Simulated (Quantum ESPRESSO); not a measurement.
# Angle-resolved view of bilayer T-SnS2

Aim: the bands that angle-resolved photoemission would see on bilayer T-SnS2, and the vacuum level.

Calculated with Quantum ESPRESSO 7.5; DFT, PBEsol, plane waves, ultrasoft GBRV pseudopotentials, scalar-relativistic, in the first sound run; inputs show where later runs differ.

## (1) The structure

The cell holds 6 atoms: 4 S and 2 Sn. Cell: a = 3.639 Å, b = 3.639 Å, c = 23.802 Å, α = 90.0°, β = 90.0°, γ = 120.0°. It derives from SnS2. How the cell was made: sheets cut from a layered crystal; 2 sheets. Regions: L1, 1 atom (1 S); L2, 1 atom (1 Sn); L3, 1 atom (1 S); rest, 3 atoms (2 S and 1 Sn). Vacuum lies along c.

## (2) Relaxing the atoms

The cut or typed positions aren't at rest, and spectra shift with geometry, so the relaxation comes first. A dispersion term is on, which sets the spacing of the sheets.

relax.in reads:

```
&control
  calculation = 'relax'
  prefix = 'pes'
  outdir = './tmp'
  pseudo_dir = './pp'
  tprnfor = .true.
  nstep = 45
  forc_conv_thr = 0.00117
/
&system
  ibrav = 0
  nat = 6
  ntyp = 2
  ecutwfc = 40.0
  ecutrho = 200.0
  occupations = 'smearing'
  nbnd = 34
  smearing = 'fd'
  degauss = 0.00147
  vdw_corr = 'dft-d3'
  dftd3_version = 4
/
&electrons
  conv_thr = 3.6e-08
  mixing_beta = 0.3
  electron_maxstep = 120
  mixing_mode = 'local-TF'
/
&ions
/
ATOMIC_SPECIES
S 32.0600 s_pbesol_v1.4.uspp.F.UPF
Sn 118.7100 sn_pbesol_v1.4.uspp.F.UPF
CELL_PARAMETERS angstrom
 3.639000000 0.000000000 0.000000000
 -1.819500000 3.151466444 0.000000000
 0.000000000 0.000000000 23.802000000
ATOMIC_POSITIONS crystal
S 0.333333333 0.666666667 0.684900429
Sn 0.000000000 0.000000000 0.623266952
S 0.666666667 0.333333333 0.561633476
S 0.333333333 0.666666667 0.438366524
Sn 0.000000000 0.000000000 0.376733048
S 0.666666667 0.333333333 0.315099571
K_POINTS automatic
6 6 1 0 0 0
```

Started as:

```
> OMP_NUM_THREADS=1 mpirun -n 4 pw.x -nk 4 -in relax.in > relax.out
```

The log of the run:

```text
Program PWSCF v.7.5 starts

     This program is part of the open-source Quantum ESPRESSO suite
     for quantum simulation of materials; please cite
         "P. Giannozzi et al., J. Phys.:Condens. Matter 21 395502 (2009);
         "P. Giannozzi et al., J. Phys.:Condens. Matter 29 465901 (2017);
         "P. Giannozzi et al., J. Chem. Phys. 152 154105 (2020);
          URL
     in publications or presentations arising from this work. More details at

     Parallel version (MPI & OpenMP), running on       4 processor cores
     Number of MPI processes:                 4
     Threads/MPI process:                     1

     MPI processes distributed on     1 nodes
     261068 MiB available memory on the printing compute node when the environment starts

     Current dimensions of program PWSCF are:
     Max number of different atomic species (ntypx) = 10
     Max number of k-points (npk) =  40000
     Max angular momentum in pseudopotentials (lmaxx) =  4
     Message from routine setup:
     using ibrav=0 with symmetry is DISCOURAGED, use correct ibrav instead

     K-points division:     npool     =       4
     Subspace diagonalization in iterative solution of the eigenvalue problem:
     a serial algorithm will be used

     G-vector sticks info
     --------------------
     sticks:   dense  smooth     PW     G-vecs:    dense   smooth      PW
     Sum         649     511    163                88103    62839   10437

     Using Slab Decomposition

     bravais-lattice index     =            0
     lattice parameter (alat)  =       6.8767  a.u.
     unit-cell volume          =    1842.0643 (a.u.)^3
     number of atoms/cell      =            6
     number of atomic types    =            2
     number of electrons       =        52.00
     number of Kohn-Sham states=           34
     kinetic-energy cutoff     =      40.0000  Ry
     charge density cutoff     =     200.0000  Ry
     scf convergence threshold =      3.6E-08
     mixing beta               =       0.3000
     number of iterations used =            8  local-TF  mixing
     energy convergence thresh.=      1.0E-04
     force convergence thresh. =      1.2E-03
     Exchange-correlation= SLA  PW   PSX  PSC
                           (   1   4  10   8   0   0   0)
     nstep                     =           45

     celldm(1)=   6.876713  celldm(2)=   0.000000  celldm(3)=   0.000000
     celldm(4)=   0.000000  celldm(5)=   0.000000  celldm(6)=   0.000000

     crystal axes: (cart. coord. in units of alat)
               a(1) = (   1.000000   0.000000   0.000000 )
               a(2) = (  -0.500000   0.866025   0.000000 )
               a(3) = (   0.000000   0.000000   6.540808 )

     reciprocal axes: (cart. coord. in units 2 pi/alat)
               b(1) = (  1.000000  0.577350 -0.000000 )
               b(2) = (  0.000000  1.154701  0.000000 )
               b(3) = (  0.000000 -0.000000  0.152886 )

     PseudoPot. # 1 for S  read from file:
     ./pp/s_pbesol_v1.4.uspp.F.UPF
     Pseudo is Ultrasoft + core correction, Zval =  6.0
     Generated by new atomic code, or converted to UPF format
     Using radial grid of  907 points,  6 beta functions with:
                l(1) =   0
                l(2) =   0
                l(3) =   1
                l(4) =   1
                l(5) =   2
                l(6) =   2
     Q(r) pseudized with  8 coefficients,  rinner =    1.300   1.300   1.300
                                                       1.300   1.300

     PseudoPot. # 2 for Sn read from file:
     ./pp/sn_pbesol_v1.4.uspp.F.UPF
     Pseudo is Ultrasoft + core correction, Zval = 14.0
     Generated by new atomic code, or converted to UPF format
     Using radial grid of  891 points,  6 beta functions with:
                l(1) =   0
                l(2) =   0
                l(3) =   1
                l(4) =   1
                l(5) =   2
                l(6) =   2
     Q(r) pseudized with  8 coefficients,  rinner =    1.350   1.350   1.350
                                                       1.350   1.350

     atomic species   valence    mass     pseudopotential
     S                 6.00    32.06000     S ( 1.00)
     Sn               14.00   118.71000     Sn( 1.00)

     12 Sym. Ops., with inversion, found

   Cartesian axes

     site n.     atom                  positions (alat units)
         1        S      tau(   1) = (  -0.0000000   0.5773503   4.4798021  )
         2        Sn     tau(   2) = (   0.0000000   0.0000000   4.0766694  )
         3        S      tau(   3) = (   0.5000000   0.2886751   3.6735367  )
         4        S      tau(   4) = (  -0.0000000   0.5773503   2.8672712  )
         5        Sn     tau(   5) = (   0.0000000   0.0000000   2.4641385  )
         6        S      tau(   6) = (   0.5000000   0.2886751   2.0610058  )

     --------------------------------------------
     DFT-D3 Dispersion Correction (3-body terms):
     --------------------------------------------
       Reference C6 values for interpolation:

         atom   Coordination number   C6
         S          0.000           268.01
         S          0.995           261.99
         S          1.990           251.62
         Sn         0.000          1255.14
         Sn         0.951          1084.09
         Sn         1.950          1010.83
         Sn         2.926           818.29
         Sn         3.912           672.20

       Values used:

         atom   Coordination number  R0_AB[au]  C6      C8
         S          3.045            3.128    251.62  12327.26
         Sn         7.136            3.957    672.20  84369.06
         S          3.113            3.128    251.62  12327.26
         S          3.113            3.128    251.62  12327.26
         Sn         7.136            3.957    672.20  84369.06
         S          3.045            3.128    251.62  12327.26

         Molecular C6 ( Ry / a.u.^6 ) =     13276.96

     number of k points=     7  Fermi-Dirac smearing, width (Ry)=  0.0015
                       cart. coord. in units 2pi/alat
        k(    1) = (   0.0000000   0.0000000   0.0000000), wk =   0.0555556
        k(    2) = (   0.0000000   0.1924501   0.0000000), wk =   0.3333333
        k(    3) = (   0.0000000   0.3849002   0.0000000), wk =   0.3333333
        k(    4) = (   0.0000000  -0.5773503   0.0000000), wk =   0.1666667
        k(    5) = (   0.1666667   0.2886751   0.0000000), wk =   0.3333333
        k(    6) = (   0.1666667   0.4811252   0.0000000), wk =   0.6666667
        k(    7) = (   0.3333333   0.5773503   0.0000000), wk =   0.1111111

[...]
atom    6 type  1   force =    -0.00000000   -0.00000000    0.00541760

     Total force =     0.009539     Total SCF correction =     0.000063
     Energy error            =      1.6E-04 Ry
     Gradient error          =      5.4E-03 Ry/Bohr

     number of scf cycles    =  10
     number of bfgs steps    =   9

     energy             old  =    -414.1411889956 Ry
     energy             new  =    -414.1413492181 Ry

     CASE: energy            _new < energy            _old

     new trust radius        =       0.0550791601 bohr
     new conv_thr            =       0.0000000006 Ry

ATOMIC_POSITIONS (crystal)
[...]
Sn              -0.0000000000        0.0000000000        0.3799833443
S                0.6666666670        0.3333333330        0.3175942734

     XML data file
     NEW-OLD atomic charge density approx. for the potential

[...]
per-process dynamical memory:    84.8 Mb

     Self-consistent Calculation

[...]
End of self-consistent calculation

[...]
k = 0.0000-0.5774 0.0000 (  7902 PWs)   bands (ev):

[...]
k = 0.1667 0.2887 0.0000 (  7861 PWs)   bands (ev):

[...]
6.1506   6.4962

          k = 0.1667 0.4811 0.0000 (  7894 PWs)   bands (ev):

[...]
6.2351   6.4787

          k = 0.3333 0.5774 0.0000 (  7857 PWs)   bands (ev):

[...]
7.0495   7.4776

     the Fermi energy is     0.4475 ev

!    total energy              =    -414.14157932 Ry
[...]
smearing contrib. (-TS)   =      -0.00000000 Ry
     internal energy E=F+TS    =    -414.14157932 Ry

     The total energy is F=E-TS. E is the sum of the following terms:
     one-electron contribution =   -2064.40739032 Ry
     hartree contribution      =    1049.64593945 Ry
     xc contribution           =    -118.68823319 Ry
     ewald contribution        =     719.40803508 Ry
     DFT-D3 Dispersion         =      -0.09993033 Ry

     convergence has been achieved in  13 iterations

[...]
Forces acting on atoms (cartesian axes, Ry/au):

     atom    1 type  1   force =     0.00000000    0.00000000   -0.00566837
     atom    2 type  2   force =    -0.00000000    0.00000000   -0.00119578
     atom    3 type  1   force =    -0.00000000    0.00000000    0.00481749
     atom    4 type  1   force =     0.00000000    0.00000000   -0.00481749
     atom    5 type  2   force =     0.00000000   -0.00000000    0.00119578
     atom    6 type  1   force =     0.00000000    0.00000000    0.00566837

     Total force =     0.010655     Total SCF correction =     0.000032
     Energy error            =      2.3E-04 Ry
     Gradient error          =      5.7E-03 Ry/Bohr

     number of scf cycles    =  11
     number of bfgs steps    =  10

     energy             old  =    -414.1413492181 Ry
     energy             new  =    -414.1415793158 Ry

     CASE: energy            _new < energy            _old

     new trust radius        =       0.0826187402 bohr
     new conv_thr            =       0.0000000008 Ry

ATOMIC_POSITIONS (crystal)
S                0.3333333330        0.6666666670        0.6805689081
Sn               0.0000000000        0.0000000000        0.6182285495
S                0.6666666670        0.3333333330        0.5558498731
S                0.3333333330        0.6666666670        0.4441501269
Sn              -0.0000000000        0.0000000000        0.3817714505
S                0.6666666670        0.3333333330        0.3194310919

     XML data file
     NEW-OLD atomic charge density approx. for the potential

[...]
per-process dynamical memory:    84.8 Mb

     Self-consistent Calculation

[...]
total energy              =    -414.14181244 Ry
     estimated scf accuracy    <       0.00007154 Ry

     iteration #  7     ecut=    40.00 Ry     beta= 0.30
     Davidson diagonalization with overlap
     ethr =  1.38E-07,  avg # of iterations =  1.7

     negative rho (up, down):  1.967E-05 0.000E+00

     total cpu time spent up to now is      204.0 secs

     total energy              =    -414.14183581 Ry
     estimated scf accuracy    <       0.00003109 Ry

     iteration #  8     ecut=    40.00 Ry     beta= 0.30
     Davidson diagonalization with overlap
     ethr =  5.98E-08,  avg # of iterations =  2.0

     negative rho (up, down):  5.170E-05 0.000E+00

     total cpu time spent up to now is      205.2 secs

     total energy              =    -414.14183761 Ry
     estimated scf accuracy    <       0.00002448 Ry

     iteration #  9     ecut=    40.00 Ry     beta= 0.30
     Davidson diagonalization with overlap
     ethr =  4.71E-08,  avg # of iterations =  1.0

     negative rho (up, down):  5.577E-06 0.000E+00

     total cpu time spent up to now is      206.4 secs

     total energy              =    -414.14184745 Ry
     estimated scf accuracy    <       0.00000170 Ry

     iteration # 10     ecut=    40.00 Ry     beta= 0.30
     Davidson diagonalization with overlap
     ethr =  3.27E-09,  avg # of iterations =  3.4

     negative rho (up, down):  2.493E-05 0.000E+00

     total cpu time spent up to now is      207.9 secs

     total energy              =    -414.14184899 Ry
     estimated scf accuracy    <       0.00000014 Ry

     iteration # 11     ecut=    40.00 Ry     beta= 0.30
     Davidson diagonalization with overlap
     ethr =  2.64E-10,  avg # of iterations =  4.1

     negative rho (up, down):  3.558E-05 0.000E+00

     total cpu time spent up to now is      209.4 secs

     total energy              =    -414.14184927 Ry
     estimated scf accuracy    <       0.00000008 Ry

     iteration # 12     ecut=    40.00 Ry     beta= 0.30
     Davidson diagonalization with overlap
     ethr =  1.49E-10,  avg # of iterations =  2.0

     negative rho (up, down):  4.575E-05 0.000E+00

     total cpu time spent up to now is      210.7 secs

     total energy              =    -414.14184929 Ry
     estimated scf accuracy    <       0.00000003 Ry

     iteration # 13     ecut=    40.00 Ry     beta= 0.30
     Davidson diagonalization with overlap
     ethr =  5.39E-11,  avg # of iterations =  2.0

     negative rho (up, down):  4.618E-05 0.000E+00

     total cpu time spent up to now is      212.0 secs

     total energy              =    -414.14184928 Ry
     estimated scf accuracy    <          1.3E-09 Ry

     iteration # 14     ecut=    40.00 Ry     beta= 0.30
     Davidson diagonalization with overlap
     ethr =  2.45E-12,  avg # of iterations =  5.3

     negative rho (up, down):  4.887E-05 0.000E+00

     total cpu time spent up to now is      213.4 secs

     End of self-consistent calculation

          k = 0.0000 0.0000 0.0000 (  7759 PWs)   bands (ev):

[...]
5.2697   5.2697

          k = 0.0000 0.1925 0.0000 (  7826 PWs)   bands (ev):

[...]
5.6208   5.8824

          k = 0.0000 0.3849 0.0000 (  7886 PWs)   bands (ev):

[...]
6.1320   6.5280

          k = 0.0000-0.5774 0.0000 (  7902 PWs)   bands (ev):

[...]
-20.8522 -20.8522 -11.9573 -11.8600 -11.3565 -11.3039  -7.1382  -7.0045
    -4.9352  -4.5617  -2.7782  -2.6042  -2.4540  -2.1040  -1.0588  -0.7482
    -0.6895  -0.3910   1.2575   1.4638   4.3388   4.4476   5.5582   5.8483
     6.0305   6.1042

          k = 0.1667 0.2887 0.0000 (  7861 PWs)   bands (ev):

   -20.9976 -20.9974 -20.9395 -20.9395 -20.9075 -20.9074 -20.8924 -20.8923
   -20.8674 -20.8673 -13.0040 -12.8579 -11.5755 -11.3450  -5.9653  -5.8524
    -3.6151  -3.4309  -3.1648  -2.7668  -1.8330  -1.4869  -1.2410  -1.0742
    -0.7038  -0.1908   2.6292   2.6319   5.2233   5.3424   5.5995   5.7745
     6.1673   6.5290

          k = 0.1667 0.4811 0.0000 (  7894 PWs)   bands (ev):

   -21.0180 -21.0178 -20.9420 -20.9419 -20.9147 -20.9147 -20.8730 -20.8729
   -20.8540 -20.8538 -12.0571 -11.9496 -11.2740
```

Elapsed: 4.5 min, on 4 MPI ranks of Intel Xeon Platinum 8488C (Sapphire Rapids), shared host.

The steps of the relaxation:

```csv
step,energy less that of the first step (eV),largest force (eV/Å)
1,0.0000,0.1164
2,-0.0007,0.0970
3,-0.0012,0.0777
4,-0.0019,0.0518
5,-0.0024,0.0525
6,-0.0028,0.0760
7,-0.0032,0.0925
8,-0.0040,0.1096
9,-0.0055,0.1249
10,-0.0076,0.1393
11,-0.0108,0.1457
12,-0.0144,0.1370
13,-0.0169,0.1075
14,-0.0183,0.0486
15,-0.0186,0.0023
```

The atoms that moved most (Å):

```csv
atom,dx,dy,dz,length
S4,0.000,0.000,0.155,0.155
S3,0.000,0.000,-0.155,0.155
Sn2,0.000,0.000,-0.151,0.151
Sn5,0.000,0.000,0.151,0.151
S1,0.000,0.000,-0.147,0.147
S6,0.000,0.000,0.147,0.147
```

A gap read on the k-mesh alone can miss the band edges.

Numbers from this step:

```
free energy       : -5634.6911 eV
Fermi energy      : 0.4880 eV
gap on the k-mesh : 1.458 eV
```

The relaxation ends 3.1 meV an atom lower, with a largest force of 0.0023 eV/Å.

(Part 1 of 5 ends here.)

[Logs are printed without paths, hosts, clocks, repeated set-up lines and the standing remarks that a program may print on its own settings, such as how far it seeks lower states.]

[Hosts, paths, dates, database ids (printed as entryN), source tags and the programs' standing remarks are cut or masked in the printed files.]

[Maps of the electrostatic potential energy from the unnamed code leave out the sawtooth potential of an applied field or a dipole correction, so their vacuum need not be flat; work functions include it.]
